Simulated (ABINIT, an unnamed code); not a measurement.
## AgBr (F-43m): G0W0 with ABINIT, start to end

How does a plane-wave GW calculation on AgBr (F-43m) run from the first input to the gap?

Method: LDA and many-body steps on it, plane waves, in ABINIT 10.8.3.

Report form: the programs' logs are mostly left out.

**1. The structure**

The structure is cubic, space group F-43m (No. 216). Conventional cell: a = 6.240 Å, b = 6.240 Å, c = 6.240 Å, α = 90.00°, β = 90.00°, γ = 90.00°. Nearest to Ag lie 4 Br at 2.70 Å. Nearest to Br lie 4 Ag at 2.70 Å. Farther neighbours and most contacts between anions are not listed.

The cell and positions are those that the Materials Project relaxed with its own functionals (PBE, PBE+U or r2SCAN), kept fixed. This is not the form that AgBr usually takes at ambient conditions.

**2. Ground state**

This step: ABINIT 10.8.3; DFT, LDA, plane waves, norm-conserving pseudopotentials.

The ground-state density comes first.

Input file run.abi:

```
acell 3*1.0 Angstrom
rprim 
  -0.000000000000 3.119896340000 3.119896340000
  3.119896340000 -0.000000000000 3.119896340000
  3.119896340000 3.119896340000 -0.000000000000
ntypat 2
znucl 47 35
natom 2
typat 1 2
xred 
  0.000000000000 0.000000000000 0.000000000000
  0.750000000000 0.750000000000 0.750000000000
pp_dirpath "pseudos"
pseudos "Ag.upf, Br.upf"
ecut 39
ngkpt 6 6 6
nshiftk 1
shiftk 0 0 0
kptopt 1
chksymbreak 0
nband 18
occopt 1
tolvrs 1e-10
nstep 60
prtwf 0
optforces 0
optstress 0
indata_prefix "in"
outdata_prefix "out"
tmpdata_prefix "tmp"
```

Run with:

```bash
$ OMP_NUM_THREADS=1 mpirun -n 4 abinit run.abi > log
```

Run time: 23 s. Hardware: 4 MPI ranks of Arm Neoverse N1, shared host; peak memory 0.36 GiB.

This step gave:

| Item | Value |
| --- | --- |
| total energy | -4647.2096 eV |
| gap | 0.7856 eV |
| k of the valence top | 0, 0, 0 |
| k of the conduction bottom | 0, 0, 0 |
| least direct gap | 0.7856 eV |

The gap is direct, at Γ.

**3. Bands along the symmetry lines**

Levels along a band path, at the cheap level, show where the edges lie and whether the meshes to come will hold them.

Input file run.abi:

```
acell 3*1.0 Angstrom
rprim 
  -0.000000000000 3.119896340000 3.119896340000
  3.119896340000 -0.000000000000 3.119896340000
  3.119896340000 3.119896340000 -0.000000000000
ntypat 2
znucl 47 35
natom 2
typat 1 2
xred 
  0.000000000000 0.000000000000 0.000000000000
  0.750000000000 0.750000000000 0.750000000000
pp_dirpath "pseudos"
pseudos "Ag.upf, Br.upf"
ecut 39
iscf -2
irdden 1
kptopt 0
nkpt 50
kpt 
  0.00000000 0.00000000 0.00000000
  -0.06250000 -0.06250000 0.00000000
  -0.12500000 -0.12500000 0.00000000
  -0.18750000 -0.18750000 0.00000000
  -0.25000000 -0.25000000 0.00000000
  -0.31250000 -0.31250000 0.00000000
  -0.37500000 -0.37500000 0.00000000
  -0.43750000 -0.43750000 0.00000000
  -0.50000000 -0.50000000 0.00000000
  -0.48437500 -0.48437500 0.03125000
  -0.46875000 -0.46875000 0.06250000
  -0.45312500 -0.45312500 0.09375000
  -0.43750000 -0.43750000 0.12500000
  -0.42187500 -0.42187500 0.15625000
  -0.40625000 -0.40625000 0.18750000
  -0.39062500 -0.39062500 0.21875000
  -0.37500000 -0.37500000 0.25000000
  -0.37500000 0.00000000 0.37500000
  -0.32812500 0.00000000 0.32812500
  -0.28125000 0.00000000 0.28125000
  -0.23437500 0.00000000 0.23437500
  -0.18750000 0.00000000 0.18750000
  -0.14062500 0.00000000 0.14062500
  -0.09375000 0.00000000 0.09375000
  -0.04687500 0.00000000 0.04687500
  0.00000000 0.00000000 0.00000000
  0.00000000 0.00000000 0.06250000
  0.00000000 0.00000000 0.12500000
  0.00000000 0.00000000 0.18750000
  0.00000000 0.00000000 0.25000000
  0.00000000 0.00000000 0.31250000
  0.00000000 0.00000000 0.37500000
  0.00000000 0.00000000 0.43750000
  0.00000000 0.00000000 0.50000000
  -0.06250000 -0.03125000 0.46875000
  -0.12500000 -0.06250000 0.43750000
  -0.18750000 -0.09375000 0.40625000
  -0.25000000 -0.12500000 0.37500000
  -0.31250000 -0.15625000 0.34375000
  -0.37500000 -0.18750000 0.31250000
  -0.43750000 -0.21875000 0.28125000
  -0.50000000 -0.25000000 0.25000000
  -0.50000000 -0.28125000 0.21875000
  -0.50000000 -0.31250000 0.18750000
  -0.50000000 -0.34375000 0.15625000
  -0.50000000 -0.37500000 0.12500000
  -0.50000000 -0.40625000 0.09375000
  -0.50000000 -0.43750000 0.06250000
  -0.50000000 -0.46875000 0.03125000
  -0.50000000 -0.50000000 0.00000000
istwfk *1
nband 20
nbdbuf 2
tolwfr 1e-08
nstep 40
prtwf 0
prtvol 0
indata_prefix "in"
outdata_prefix "out"
tmpdata_prefix "tmp"
```

It took 29 s on 4 MPI ranks; peak memory 0.35 GiB; 1.9 min of CPU time.

Numbers from this step:

| Item | Value |
| --- | --- |
| gap | 0.7856 eV |
| k of the valence top | 0, 0, 0 |
| k of the conduction bottom | 0, 0, 0 |
| least direct gap | 0.7856 eV |

The gap is 0.786 eV, as in the run before at this level.

Electronic bands along the path, in eV, zero at the top of the highest filled band:

```
    point  band 10  band 11  band 12  band 13  band 14  band 15  band 16  band 17
        Γ    -2.45     0.00     0.00     0.00     0.79     7.07     7.07     7.07
  halfway    -2.39    -1.16    -0.74    -0.74     2.92     5.42     8.16     8.16
        X    -2.33    -2.04    -1.52    -1.52     4.08     4.68     8.23    10.03
  halfway    -2.35    -2.18    -1.55    -1.43     4.32     4.81     8.15     9.51
        U    -2.40    -2.21    -1.59    -1.19     4.55     5.28     7.82     8.92
jump to K    -2.40    -2.21    -1.59    -1.19     4.55     5.28     7.82     8.92
  halfway    -2.41    -1.50    -0.91    -0.33     2.97     6.15     6.97     7.69
        Γ    -2.45     0.00     0.00     0.00     0.79     7.07     7.07     7.07
  halfway    -2.45    -1.37    -0.30    -0.30     2.31     6.22     7.47     7.47
        L    -2.40    -2.32    -0.62    -0.62     3.02     6.63     7.47     7.47
  halfway    -2.40    -2.23    -1.27    -0.90     4.09     6.05     6.90     8.25
        W    -2.24    -2.16    -1.92    -1.23     5.06     5.63     6.94     7.90
  halfway    -2.31    -2.20    -1.68    -1.34     4.63     4.87     8.07     8.49
        X    -2.33    -2.04    -1.52    -1.52     4.08     4.68     8.23    10.03
```

**4. Empty states on the mesh, 4×4×4 mesh, 58 bands**

The sums over transitions need many empty states on a uniform mesh; this step solves for them.

Input file run.abi:

```
acell 3*1.0 Angstrom
rprim 
  -0.000000000000 3.119896340000 3.119896340000
  3.119896340000 -0.000000000000 3.119896340000
  3.119896340000 3.119896340000 -0.000000000000
ntypat 2
znucl 47 35
natom 2
typat 1 2
xred 
  0.000000000000 0.000000000000 0.000000000000
  0.750000000000 0.750000000000 0.750000000000
pp_dirpath "pseudos"
pseudos "Ag.upf, Br.upf"
ecut 39
ngkpt 4 4 4
nshiftk 1
shiftk 0 0 0
kptopt 1
chksymbreak 0
iscf -2
irdden 1
istwfk *1
nband 58
nbdbuf 4
tolwfr 1e-09
nstep 60
prtvol 0
indata_prefix "in"
outdata_prefix "out"
tmpdata_prefix "tmp"
```

It took 20 s on 4 MPI ranks; peak memory 0.32 GiB; 81 s of CPU time.

This step gave:

* gap: 0.7856 eV
* k of the valence top: 0, 0, 0
* k of the conduction bottom: 0, 0, 0
* least direct gap: 0.7856 eV
* k points computed: 8
* lowest point of the top converged band, above the valence top: 38.02 eV

On this mesh the gap is 0.786 eV.

**5. Screening, 4×4×4 mesh, 54 bands, screening to 98 eV**

The RPA dielectric matrix is built and inverted for each q.

This step: RPA screening on LDA, plane waves, norm-conserving pseudopotentials.

run.abi, as its differences from that of step 4:

```diff
@@ -20,10 +20,11 @@
 chksymbreak 0
-iscf -2
-irdden 1
 istwfk *1
-nband 58
-nbdbuf 4
-tolwfr 1e-09
-nstep 60
-prtvol 0
+occopt 1
+irdwfk 1
+optdriver 3
+nband 54
+ecuteps 3.6
+inclvkb 2
+awtr 1
+symchi 1
 indata_prefix "in"
```

Elapsed: 26 s, on 4 MPI ranks; peak memory 0.8 GiB.

This step gave:

```
ε∞ with local fields, on this mesh, along the program's q direction : 10.80
the same without local fields                                       : 11.30
plasma frequency                                                    : 24.30 eV
plane waves in the screening matrix                                 : 137
```

Local fields lower ε∞ by 4 %.

**6. Self-energy, 4×4×4 mesh, 54 bands, screening to 98 eV**

The self-energy is evaluated for the states that the input lists, and the levels follow from it, in one-shot runs by the linearised quasiparticle equation.

This step: G0W0 on LDA, plane waves, norm-conserving pseudopotentials.

run.abi, as its differences from that of step 5:

```diff
@@ -23,8 +23,15 @@
 irdwfk 1
-optdriver 3
+optdriver 4
 nband 54
+gwcalctyp 0
+ecutsigx 39
+symsigma 1
+nkptgw 1
+kptgw 
+  0.0000000000 0.0000000000 0.0000000000
+bdgw 
+  11 17
 ecuteps 3.6
-inclvkb 2
-awtr 1
-symchi 1
+irdscr 1
+ppmodel 1
 indata_prefix "in"
```

The job ended after 5.7 s (4 MPI ranks; peak memory 0.31 GiB; 23 s of CPU time).

Numbers from this step:

| Property | Result |
| --- | --- |
| G0W0 gap on the points computed | 2.068 eV |
| starting gap on the mesh | 0.7856 eV |
| k of the valence top | 0, 0, 0 |
| k of the conduction bottom | 0, 0, 0 |
| Z at the valence top | 0.782 |
| Z at the conduction bottom | 0.82 |
| least direct G0W0 gap on the computed points | 2.068 eV |

The gap on the mesh goes from 0.79 eV to 2.07 eV, a correction of +1.28 eV.

Limits: finite bands, cutoff and mesh; d shell near the gap, gap tends to lie low; no spin-orbit coupling; coarse k mesh. v1 is the top filled band, c1 the lowest empty one. Levels before and after the correction, in eV, zero at the valence-band top of each column:

```
           conduction bottom  valence top
Kohn-Sham               0.79         0.00
     G0W0               2.07         0.00
```

```
             level  energy (eV)
Kohn-Sham  Γ v3-v1        0.000
Kohn-Sham     Γ c1        0.786
Kohn-Sham  Γ c2-c4        7.068
     G0W0  Γ v3-v1        0.000
     G0W0     Γ c1        2.068
     G0W0  Γ c2-c4        8.543
```

**7. Where the time went**

Times are wall times on 4 MPI ranks of Arm Neoverse N1, shared host, good to a factor of about two.

```
                          step   time  share  memory (GiB)
                  ground state   23 s   22 %          0.36
bands along the symmetry lines   29 s   28 %          0.35
      empty states on the mesh   20 s   20 %          0.32
                     screening   26 s   25 %           0.8
                   self-energy  5.7 s    6 %          0.31
```

**8. Outcome**

| Quantity | Value |
| --- | --- |
| LDA gap | 0.79 eV, direct |
| G0W0 gap on the mesh | 2.07 eV |
| GW settings | 4×4×4 mesh, 54 bands, screening to 98 eV, Godby-Needs plasmon pole |
| known limits | not at the basis limit; d shell near the gap, gap tends to lie low; no spin-orbit coupling; coarse k mesh |

G0W0 moves the gap on the mesh from 0.79 eV to 2.07 eV (+1.28 eV), with Z of 0.78 and 0.82 at the edges. Local fields lower the RPA ε∞ on this mesh from 11.30 to 10.80. Only 1 of the mesh's irreducible points was corrected, so a valley elsewhere could overtake. Bands and cutoff are finite, so the gap is not at the basis limit. The miss can reach some tenths of an eV and take either sign; the mesh is an error of its own. In the G0W0 run levels were corrected at 1 k point alone, so a gap called «on the mesh» is the least over those, and an edge elsewhere would be missed. The 4×4×4 mesh is coarse for this cell, which bears on the long-range parts of exchange and screening. A d shell, filled or nearly so, lies near the gap. One-shot GW converges very slowly in bands there, not always from below, and on a semilocal start the gap tends to come out low; starts rich in exact exchange can overshoot instead. The many-body steps are scalar-relativistic: spin-orbit coupling is not in them.

[Paths, hosts, dates, memory and timing lines, banners, echoed tables and standing remarks are left out of the program output.]

[Logs are printed without paths, hosts, clocks, repeated set-up lines and the standing remarks that a program may print on its own settings, such as how far it seeks lower states.]

[Runs of the session that timed out or met a known fault of the program may be left out.]

[Hosts, paths, dates, database ids (printed as entryN), source tags and the programs' standing remarks are cut or masked in the printed files.]

[G0W0 gaps are taken among the corrected bands and points alone; a level outside them can change the order at an edge.]

[Where the unnamed code stands beside ABINIT at settings called matched, ABINIT's density can come from a denser mesh and the files from another edition; pairs whose starting gaps differed by over 0.03 eV were left out, so agreement reads better than it is.]
